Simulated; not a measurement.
# Magnetic state of Gd2CCl2 from several starts

Aim: find out whether Gd2CCl2 carries moments, and which collinear order costs least.

Method: PBEsol with U = 6 eV on Gd f; plane-wave spin-polarised DFT, collinear, default PAW files, self-consistent single point.

In doubt: warnings of the run leave room for a lower electronic state (step 4), so energies may not be the lowest and differences between runs may mislead.

**1. Set-up**

Symmetry: P-3m1, No. 164, trigonal system. The conventional cell has a = 3.763 Å, b = 3.763 Å, c = 9.459 Å, α = 90.00°, β = 90.00°, γ = 120.00°. Gd has 3 C at 2.57 Å and 3 Cl at 2.81 Å nearest. Nearest to C lie 6 Gd at 2.57 Å. Nearest to Cl lie 3 Gd at 2.81 Å. Farther neighbours and most contacts between anions are not listed.

**2. Start 1: ferro ++**

The density is converged from the given moments; the state reached depends on that start.

All moments start parallel, the simplest order.

Input file input.yaml:

```yaml
crystal:
  lattice:
    - [3.7633, 0.0, 0.0]
    - [-1.88165, 3.2591134021, 0.0]
    - [0.0, 0.0, 9.4593]
  atoms:
    - { symbol: Gd, position: [0.3333333333, 0.6666666667, 0.35475], spin: 7.0 }
    - { symbol: Gd, position: [0.6666666667, 0.3333333333, 0.64525], spin: 7.0 }
    - { symbol: C, position: [0.0, 0.0, 0.5] }
    - { symbol: Cl, position: [0.3333333333, 0.6666666667, 0.8343] }
    - { symbol: Cl, position: [0.6666666667, 0.3333333333, 0.1657] }
magnetization:
  spin_polarized: true
kpoints:
  mp_grid: { grid: [8, 8, 4] }
hamiltonian:
  xc: pbesol
  hubbard:
    sites: [{ species: Gd, l: f, u_eff: 6.0 }]
    projectors: ortho-atomic
scf:
  occupations: { method: fermi_dirac, width: 0.05 }
checkpoint:
  write: ground.run
  compress: false
  write_wavefunctions: false
  write_every: 100000
```

Started as:

```console
> dft run input.yaml --threads 8 --pin off --max-ram 15360MiB --backend cpu --events-out ev --progress --plain --runs-dir out
```

Numbers of over 12 decimals in the logs are rounded to 6 here.

The program printed:

```text
Engine: dft, x86_64-unknown-linux-gnu
Pseudopotentials: kind: paw
Pseudopotential: Gd, paw, valence charge 18, recommended cutoff 420 eV (normal), Gd.paw
Pseudopotential: C, paw, valence charge 4, recommended cutoff 420 eV (normal), C.paw
Pseudopotential: Cl, paw, valence charge 7, recommended cutoff 420 eV (normal), Cl.paw
Functional definition: PBEsol
  exchange = pbesol_x
  correlation = pbesol_c
Crystal: 5 atoms, lattice volume = 116.019 Å³
Basis set: ecut = 420 eV, 2251 PW (Γ)
Bands: 41, of which v1, the nominal top of the filled ones, is band 27 counted from 1 (26 counted from 0)
Symmetry: 12 space group operations
Space group: P-3m1 (ITA 164), of the structure as read, at distance tolerance 4.9e-5 Å
Magnetic group: BNS 164.85 (UNI 1315), of the structure as read, at distance tolerance 4.9e-5 Å
k-points: 35 of 256
Non-local potential: Gd, projectors of the file, l = 0: 3, l = 1: 2, l = 2: 2, l = 3: 3
Non-local potential: C, projectors of the file, l = 0: 2, l = 1: 2, l = 2: 1
Non-local potential: Cl, projectors of the file, l = 0: 2, l = 1: 2, l = 2: 2
PAW form: soft (Blöchl's): semilocal exchange-correlation on the pseudo side does not see the compensation charge
PAW frozen core: Gd, regenerated for the run's functional, and the local potential with it (the file was generated under x = pbe(κ = 0.804, μ = 0.219515), c = pbe(β = 0.066725))
PAW frozen core: C, regenerated for the run's functional, and the local potential with it (the file was generated under x = pbe(κ = 0.804, μ = 0.219515), c = pbe(β = 0.066725))
PAW frozen core: Cl, regenerated for the run's functional, and the local potential with it (the file was generated under x = pbe(κ = 0.804, μ = 0.219515), c = pbe(β = 0.066725))
PAW one-centre angular grid: Gd, 590 points (default); XC on 64 Gauss nodes
PAW one-centre angular grid: C, 110 points (default); XC on 64 Gauss nodes
PAW one-centre angular grid: Cl, 110 points (default); XC on 64 Gauss nodes
Initial density: superposition of atomic densities (chi_scale 0.1, normalization cell, long waves kept whole (reshape's long-wave potential 2.06 eV rms))
Starting moments: Σ|m| = 14 μB on 2 of 5 sites
Initial wavefunctions: pseudopotential atomic-orbital guess
Functional: x = pbesol(κ = 0.804, μ = 0.123457), c = pbesol(β = 0.046)
SCF iter   1: F=—  HF=-20881.220343 eV  |F-HF|=—  |Δ(HF+E_count)|=         —  Δρ=1.37e-1 (↑1.37e-1 ↓1.34e-1)  dr2=6.87e2  dr2_m=2.30e-1  M=14.458 μB ∫|m|=14.478 μB  β_m=0.30  ethr=3.10e-3  ⟨swp⟩=8.0  Hψ=14116  notcnv=0
Mixer restart at iter 1: flushing history
preconditioner: auto → Kerker (q_TF=auto, 2.402 Å⁻¹)  [metal: Δε(μ)=0.012 eV  Ē_g=8.837 eV  σ=0.050 eV  W_gap=0.06  n_scr=36 (ndim 8)  ℏωp=21.3 eV  f_vac=0.057  D(μ)=5.71/eV (n_scr^D=50)]
spin=Collinear: Kerker preconditioning applied to the charge; magnetization (m = ρ↑ − ρ↓) channel mixes plain (no charge-response kernel on spin).
SCF iter   2: F=—  HF=-20845.521186 eV  |F-HF|=—  |Δ(HF+E_count)|=    3.57e1  Δρ=5.67e-2 (↑5.47e-2 ↓5.67e-2)  dr2=1.56e2  dr2_m=2.07e-1  M=13.931 μB ∫|m|=14.153 μB  β_m=0.40  ethr=3.10e-3  ⟨swp⟩=4.6  Hψ=8794  notcnv=0  defer=55
SCF iter   3: F=—  HF=-20836.262521 eV  |F-HF|=—  |Δ(HF+E_count)|=    9.26e0  Δρ=2.91e-2 (↑2.56e-2 ↓2.91e-2)  dr2=2.61e1  dr2_m=2.14e-1  M=13.999 μB ∫|m|=14.326 μB  β_m=0.53  ethr=3.10e-3  ⟨swp⟩=4.9  Hψ=7354  notcnv=0  defer=118
SCF iter   4: F=—  HF=-20833.729620 eV  |F-HF|=—  |Δ(HF+E_count)|=    2.53e0  Δρ=1.48e-2 (↑1.38e-2 ↓1.48e-2)  dr2=1.06e1  dr2_m=6.70e-3  M=14.000 μB ∫|m|=14.488 μB  β_m=0.59  ethr=3.10e-3  ⟨swp⟩=3.6  Hψ=6464  notcnv=0  defer=155
SCF iter   5: F=—  HF=-20831.861400 eV  |F-HF|=—  |Δ(HF+E_count)|=    1.87e0  Δρ=1.14e-2 (↑9.93e-3 ↓1.14e-2)  dr2=3.57e0  dr2_m=2.07e-2  M=14.000 μB ∫|m|=14.543 μB  β_m=0.79  ethr=3.10e-3  ⟨swp⟩=4.3  Hψ=6635  notcnv=0  defer=160
SCF iter   6: F=—  HF=-20831.466381 eV  |F-HF|=—  |Δ(HF+E_count)|=   3.95e-1  Δρ=5.49e-3 (↑5.49e-3 ↓4.80e-3)  dr2=1.25e0  dr2_m=1.29e-3  M=14.000 μB ∫|m|=14.497 μB  β_m=0.83  ethr=3.10e-3  ⟨swp⟩=4.5  Hψ=5700  notcnv=0  defer=156
SCF iter   7: F=—  HF=-20831.260915 eV  |F-HF|=—  |Δ(HF+E_count)|=   2.05e-1  Δρ=3.50e-3 (↑3.27e-3 ↓3.50e-3)  dr2=2.31e-1  dr2_m=3.93e-4  M=14.001 μB ∫|m|=14.493 μB  β_m=0.83  ethr=2.32e-3  ⟨swp⟩=4.7  Hψ=5448  notcnv=0  defer=153
SCF iter   8: F=—  HF=-20831.238415 eV  |F-HF|=—  |Δ(HF+E_count)|=         —  Δρ=1.89e-3 (↑1.89e-3 ↓1.61e-3)  dr2=6.98e-2  dr2_m=1.35e-4  M=14.000 μB ∫|m|=14.474 μB  β_m=0.83  ethr=4.28e-4  ⟨swp⟩=4.2  Hψ=5676  notcnv=0  defer=155
Mixer restart at iter 8: flushing history
SCF iter   9: F=—  HF=-20831.233450 eV  |F-HF|=—  |Δ(HF+E_count)|=   4.97e-3  Δρ=1.04e-3 (↑1.04e-3 ↓9.44e-4)  dr2=2.61e-2  dr2_m=6.21e-5  M=14.001 μB ∫|m|=14.468 μB  β_m=0.91  ethr=1.29e-4  ⟨swp⟩=3.9  Hψ=5152  notcnv=0  defer=156
SCF iter  10: F=—  HF=-20831.232343 eV  |F-HF|=—  |Δ(HF+E_count)|=   1.11e-3  Δρ=7.07e-4 (↑7.07e-4 ↓5.49e-4)  dr2=1.56e-2  dr2_m=5.49e-5  M=14.001 μB ∫|m|=14.466 μB  β_m=0.82  ethr=4.83e-5  ⟨swp⟩=2.4  Hψ=4762  notcnv=0  defer=155
SCF iter  11: F=—  HF=-20831.230468 eV  |F-HF|=—  |Δ(HF+E_count)|=   1.88e-3  Δρ=3.36e-4 (↑3.32e-4 ↓3.36e-4)  dr2=3.95e-3  dr2_m=5.77e-6  M=14.001 μB ∫|m|=14.463 μB  β_m=0.87  ethr=2.90e-5  ⟨swp⟩=4.5  Hψ=6145  notcnv=0  defer=155
SCF iter  12: F=—  HF=-20831.230030 eV  |F-HF|=—  |Δ(HF+E_count)|=   4.38e-4  Δρ=3.07e-4 (↑3.07e-4 ↓2.49e-4)  dr2=1.18e-3  dr2_m=4.24e-6  M=14.001 μB ∫|m|=14.463 μB  β_m=0.91  ethr=7.32e-6  ⟨swp⟩=2.1  Hψ=4751  notcnv=0  defer=155
SCF iter  13: F=—  HF=-20831.229894 eV  |F-HF|=—  |Δ(HF+E_count)|=   1.37e-4  Δρ=1.02e-4 (↑9.51e-5 ↓1.02e-4)  dr2=1.24e-4  dr2_m=8.36e-7  M=14.001 μB ∫|m|=14.463 μB  β_m=0.95  ethr=2.18e-6  ⟨swp⟩=2.0  Hψ=4679  notcnv=0  defer=155
SCF iter  14: F=—  HF=-20831.229892 eV  |F-HF|=—  |Δ(HF+E_count)|=   1.45e-6  Δρ=2.97e-5 (↑2.90e-5 ↓2.97e-5)  dr2=1.13e-5  dr2_m=2.29e-8  M=14.001 μB ∫|m|=14.464 μB  β_m=0.98  ethr=2.30e-7  ⟨swp⟩=2.0  Hψ=4205  notcnv=0  defer=155
SCF iter  15: F=—  HF=-20831.229896 eV  |F-HF|=—  |Δ(HF+E_count)|=   3.92e-6  Δρ=1.19e-5 (↑1.06e-5 ↓1.19e-5)  dr2=1.44e-6  dr2_m=6.35e-9  M=14.001 μB ∫|m|=14.464 μB  β_m=0.99  ethr=2.09e-8  ⟨swp⟩=2.2  Hψ=3958  notcnv=0  defer=155
SCF iter  16: F=—  HF=-20831.229897 eV  |F-HF|=—  |Δ(HF+E_count)|=   4.85e-7  Δρ=3.46e-6 (↑3.26e-6 ↓3.46e-6)  dr2=1.19e-7  dr2_m=3.56e-10  M=14.001 μB ∫|m|=14.464 μB  β_m=0.99  ethr=2.66e-9  ⟨swp⟩=2.1  Hψ=4277  notcnv=0  defer=155
SCF iter  17: F=-20831.229897 eV  HF=-20831.229897 eV  |F-HF|=1.02e-8  |Δ(HF+E_count)|=   5.33e-8  Δρ=1.59e-6 (↑1.59e-6 ↓1.59e-6)  dr2=2.48e-8  dr2_m=3.88e-11  M=14.001 μB ∫|m|=14.464 μB  ethr=1.85e-10  ⟨swp⟩=11.7  Hψ=16168  notcnv=0
SCF 1 converged in 17 iterations: F = -20831.229897 eV  dr2 = 2.48e-8
  greatest PAW one-centre occupation: 0.998 electrons in one spin orbital (limit 2), on the Gd atom at site 1 (counted from 0), in its partial waves of l = 0
SCF converged after 17 iterations
Magnetization: 14.0011 μB (34.0006 up, 19.9994 down)
Absolute magnetization: 14.4638 μB (∫|ρ↑−ρ↓|, with the PAW one-centre terms)
Spin contamination: 0.0329 ħ² per cell (⟨S²⟩ above its minimum at these occupations)
Per-site moments (μB) at R_I (Å): [(6.949079, 1.060421), (6.949079, 1.060421), (-0.166538, 1.060421), (-0.025042, 1.160787), (-0.025042, 1.160787)]
Free energy (F): -20831.229897 eV
Harris-Foulkes:  -20831.229897 eV  (|F-HF|=1.02e-8)
Internal energy: -20831.229199 eV  (E = F + TS)
E sigma→0 (E₀):  -20831.229548 eV
Entropy (-TS):   -0.000698 eV (-0.140 meV/atom)
Fermi energy:    8.398079 eV
--- Per-component energies (eV) ---
  E_band       = -191.618470
  E_kinetic    = 1217.540065
  E_local      = -6798.323059  (includes V_loc(G=0)·N_el)
  E_nonlocal   = 659.013565
  E_hartree    = 2894.226282
  E_xc         = -725.272799
  E_vxc        = -809.784059  (∫ρ·V_xc dr)
  E_hubbard    = 0.270070  (on-site DFT+U / exact-exchange correction)
  E_vhub       = -41.635525  (the Hubbard potential's part of the band-sum identity)
  E_paw        = -14067.751322  (= ΣΔE_a)
  E_vpaw       = -206.881959  (= ΣTr[D̂ρ^β])
  E_aug_tail   = 0.000196  (compensation charges beyond the density's cutoff)
  E_ewald      = -4012.432502
  E_core_change = 1.500306  (= ΣΔE_core)
  E_smearing   = -0.000698  (= −TS)
  E_closure    = 0.000000  (closes the sum)
  Σ components = -20831.229897   (vs F -20831.229897, Δ=0.00e0)
Occupation matrices written to <dir>
```

The job ended after 9 s (8 threads of Intel Xeon at 2.70GHz, shared host; peak memory 0.83 GiB; 51 s of CPU time).

Site moment by atom:

```tsv
atom	site moment (μB)
Gd1	6.95
Gd2	6.95
C3	-0.17
Cl4	-0.03
Cl5	-0.03
```

The run ends ferromagnetic, with moments up to 6.95 μB.

**3. Run 2 (antiferro +−)**

Opposed moments come next; the k mesh has the same density, so that energies compare.

input.yaml, as its differences from that of step 2:

```diff
@@ -7,3 +7,3 @@
     - { symbol: Gd, position: [0.3333333333, 0.6666666667, 0.35475], spin: 7.0 }
-    - { symbol: Gd, position: [0.6666666667, 0.3333333333, 0.64525], spin: 7.0 }
+    - { symbol: Gd, position: [0.6666666667, 0.3333333333, 0.64525], spin: -7.0 }
     - { symbol: C, position: [0.0, 0.0, 0.5] }
```

The program printed:

```text
[...]
Crystal: 5 atoms, lattice volume = 116.019 Å³
Basis set: ecut = 420 eV, 2251 PW (Γ)
Bands: 41, of which v1, the nominal top of the filled ones, is band 27 counted from 1 (26 counted from 0)
Symmetry: 6 space group operations
[...]
k-points: 35 of 256 (time reversal used)
[...]
Starting moments: Σ|m| = 14 μB on 2 of 5 sites
Starting magnetic order: antiferromagnet; an inversion exchanges its spin sublattices: spin-degenerate at every k-point
[...]
SCF iter   1: F=—  HF=-20881.308462 eV  |F-HF|=—  |Δ(HF+E_count)|=         —  Δρ=1.35e-1 (↑1.35e-1 ↓1.35e-1)  dr2=6.85e2  dr2_m=2.35e-1  M=-0.000 μB ∫|m|=14.603 μB  β_m=0.30  ethr=3.10e-3  ⟨swp⟩=7.9  Hψ=14677  notcnv=0  defer=10
[...]
SCF iter  16: F=-20831.233285 eV  HF=-20831.233285 eV  |F-HF|=3.83e-9  |Δ(HF+E_count)|=   4.09e-8  Δρ=1.07e-6 (↑1.05e-6 ↓1.07e-6)  dr2=1.05e-8  dr2_m=1.75e-11  M=-0.000 μB ∫|m|=14.380 μB  ethr=1.68e-10  ⟨swp⟩=3.0  Hψ=5598  notcnv=0
SCF 1 converged in 16 iterations: F = -20831.233285 eV  dr2 = 1.05e-8
[...]
SCF converged after 16 iterations
Magnetization: -0.0000 μB (27.0000 up, 27.0000 down)
Absolute magnetization: 14.3804 μB (∫|ρ↑−ρ↓|, with the PAW one-centre terms)
[...]
Per-site moments (μB) at R_I (Å): [(6.961488, 1.060421), (-6.961488, 1.060421), (4.151113679275433e-7, 1.060421), (0.018443, 1.160787), (-0.018444, 1.160787)]
Free energy (F): -20831.233285 eV
[...]
Internal energy: -20831.233200 eV  (E = F + TS)
E sigma→0 (E₀):  -20831.233243 eV
Entropy (-TS):   -0.000085 eV (-0.017 meV/atom)
Fermi energy:    8.508481 eV
[...]
Occupation matrices written to <dir>
```

It took 12 s on 8 threads; peak memory 0.76 GiB.

Site moment by atom:

```tsv
atom	site moment (μB)
Gd1	6.96
Gd2	-6.96
C3	0.00
Cl4	0.02
Cl5	-0.02
```

The run ends antiferromagnetic, with moments up to 6.96 μB, 0.678 meV an atom below the first run in free energy.

**4. Run 3 (antiferro q=(0,1/2,0) +−−+)**

Wavevectors q are in fractions of the reciprocal vectors of the first cell as typed.

This order needs a doubled cell of 10 atoms.

input.yaml, the sections that differ from step 3:

```yaml
crystal:
  lattice:
    - [3.7633, 0.0, 0.0]
    - [-3.7633, 6.5182268042, 0.0]
    - [0.0, 0.0, 9.4593]
  atoms:
    - { symbol: Gd, position: [0.3333333333, 0.3333333334, 0.35475], spin: 7.0 }
    - { symbol: Gd, position: [0.3333333333, 0.8333333333, 0.35475], spin: -7.0 }
    - { symbol: Gd, position: [0.6666666667, 0.1666666666, 0.64525], spin: -7.0 }
    - { symbol: Gd, position: [0.6666666667, 0.6666666666, 0.64525], spin: 7.0 }
    - { symbol: C, position: [0.0, 0.0, 0.5] }
    - { symbol: C, position: [0.0, 0.5, 0.5] }
    - { symbol: Cl, position: [0.3333333333, 0.3333333334, 0.8343] }
    - { symbol: Cl, position: [0.3333333333, 0.8333333333, 0.8343] }
    - { symbol: Cl, position: [0.6666666667, 0.1666666666, 0.1657] }
    - { symbol: Cl, position: [0.6666666667, 0.6666666666, 0.1657] }
kpoints:
  mp_grid: { grid: [8, 4, 4] }
# magnetization, hamiltonian, scf, checkpoint: as in step 3
```

The program printed:

```text
[...]
Crystal: 10 atoms, lattice volume = 232.037 Å³
Basis set: ecut = 420 eV, 4523 PW (Γ)
Bands: 82, of which v1, the nominal top of the filled ones, is band 54 counted from 1 (53 counted from 0)
Symmetry: 4 space group operations
[...]
k-points: 46 of 128
[...]
Free energy (F): -41662.455680 eV
[...]
Internal energy: -41662.455356 eV  (E = F + TS)
E sigma→0 (E₀):  -41662.455518 eV
Entropy (-TS):   -0.000324 eV (-0.032 meV/atom)
Fermi energy:    8.530870 eV
[...]
Occupation matrices written to <dir>
[key lines of the parts left out:]
SCF converged after 19 iterations (12 of them in the search for the orbital order of the open f shells)
Magnetization: -0.0000 μB (54.0000 up, 54.0000 down)
```

It took 78 s on 8 threads; peak memory 2.1 GiB.

Site moment by atom:

```tsv
atom	site moment (μB)
Gd1	6.95
Gd2	-6.95
Gd3	-6.95
Gd4	6.95
C5	0.05
C6	-0.05
Cl7	0.01
Cl8	-0.01
Cl9	-0.01
Cl10	0.01
```

The run ends antiferromagnetic, with moments up to 6.95 μB, 0.411 meV an atom above the first run in free energy.

**5. Start 4: antiferro q=(0,1/2,0) +−+−**

A self-consistent run from these starting moments shows which magnetic state they lead to.

This order needs a doubled cell of 10 atoms.

input.yaml, as its differences from that of step 4:

```diff
@@ -8,4 +8,4 @@
     - { symbol: Gd, position: [0.3333333333, 0.8333333333, 0.35475], spin: -7.0 }
-    - { symbol: Gd, position: [0.6666666667, 0.1666666666, 0.64525], spin: -7.0 }
-    - { symbol: Gd, position: [0.6666666667, 0.6666666666, 0.64525], spin: 7.0 }
+    - { symbol: Gd, position: [0.6666666667, 0.1666666666, 0.64525], spin: 7.0 }
+    - { symbol: Gd, position: [0.6666666667, 0.6666666666, 0.64525], spin: -7.0 }
     - { symbol: C, position: [0.0, 0.0, 0.5] }
```

The program printed:

```text
[...]
Crystal: 10 atoms, lattice volume = 232.037 Å³
Basis set: ecut = 420 eV, 4523 PW (Γ)
Bands: 82, of which v1, the nominal top of the filled ones, is band 54 counted from 1 (53 counted from 0)
[... 1 set-up line as in the run before ...]
[...]
k-points: 46 of 128
[...]
Free energy (F): -41662.473105 eV
[...]
Internal energy: -41662.472936 eV  (E = F + TS)
E sigma→0 (E₀):  -41662.473020 eV
Entropy (-TS):   -0.000169 eV (-0.017 meV/atom)
Fermi energy:    8.510246 eV
[...]
Occupation matrices written to <dir>
[key lines of the parts left out:]
SCF converged after 19 iterations (12 of them in the search for the orbital order of the open f shells)
Magnetization: -0.0000 μB (54.0000 up, 54.0000 down)
```

Wall time 77 s (8 threads); peak memory 2.1 GiB; 8.5 min of CPU time.

The run ends antiferromagnetic, with moments up to 6.96 μB, 1.33 meV an atom below the first run in free energy.

**6. The states side by side**

Lowest of the starts tried; no proof of the ground state. Ranking, by row:

```tsv
typed order	final state	order kept	energy over the lowest (meV an atom)	energy (meV a magnetic atom)	largest moment (μB)	net moment (μB a cell)	atoms
antiferro q=(0,1/2,0) +-+-	antiferromagnetic	yes	0	0	6.963	0	10
antiferro +-	antiferromagnetic	yes	0.653	1.634	6.961	0	5
ferro ++	ferromagnetic	yes	1.331	3.328	6.949	14	5
antiferro q=(0,1/2,0) +--+	antiferromagnetic	yes	1.742	4.356	6.954	0	10
```

**7. Check by the couplings**

Couplings from a run on the lowest state (constrained moments), the nearest shells, then any above a tenth of the largest J:

```tsv
pair	distance (Å)	mean J (meV)	range within the shell (meV)
Gd–Gd	3.50	0.351	0.053
Gd–Gd	3.76	-0.0108	0.040
Gd–Gd	5.14	-0.573	0
Gd–Gd	6.37	0.0198	0
Gd–Gd	6.52	-0.00557	0
Gd–Gd	7.05	-1.4e-4	0
Gd–Gd	7.53	-0.0197	0
Gd–Gd	8.00	-4.2e-4	0
```

With E = −Σ J e·e over ordered pairs, summed pair by pair out to 11.21 Å, the orders cost (meV a magnetic atom):

```tsv
typed order	self-consistent	from the couplings
antiferro q=(0,1/2,0) +-+-	0.0	0.0
antiferro +-	1.6	1.6
ferro ++	3.3	3.1
antiferro q=(0,1/2,0) +--+	4.4	4.3
```

**8. Outcome**

```json
{
  "lowest state found": "antiferromagnetic (typed antiferro q=(0,1/2,0) +−+−)",
  "largest site moment in that state": "6.96 μB",
  "net moment a cell in that state": "0 μB",
  "next state": "antiferromagnetic, 1.63 meV a magnetic atom higher"
}
```

Of the runs that finished, the antiferromagnetic state from the start «antiferro q=(0,1/2,0) +−+−» lies lowest, with moments up to 6.96 μB, 1.6 meV a magnetic atom below the next, another antiferromagnetic state. The two lowest states lie so close that the mesh, the functional or spin–orbit coupling could swap them. The moments on Gd change by no more than 1 % between the orders, so they keep their size. The couplings rank the orders as the self-consistent runs do; the largest miss is 0.191 meV, on an order at 3.33 meV.

To bear in mind: Only 4 distinct collinear end states were compared; further patterns, canted and longer-period orders are not in the ranking. The cell is a database entry; whether it is the phase that this substance takes at low temperature was not checked, so the results belong to this structure alone. The 4f shell is half filled, so it carries no orbital moment to first order.

[Logs and program files are shortened in this print: banners, set-up blocks, solver, clock and traceback lines can be left out without a mark of their own.]

[Logs are printed without paths, hosts, clocks, repeated set-up lines and the standing remarks that a program may print on its own settings, such as how far it seeks lower states.]

[Hosts, paths, dates, database ids (printed as entryN), source tags and the programs' standing remarks are cut or masked in the printed files.]

[Where a cell is said to come from a database of computed structures, the database is the Materials Project.]
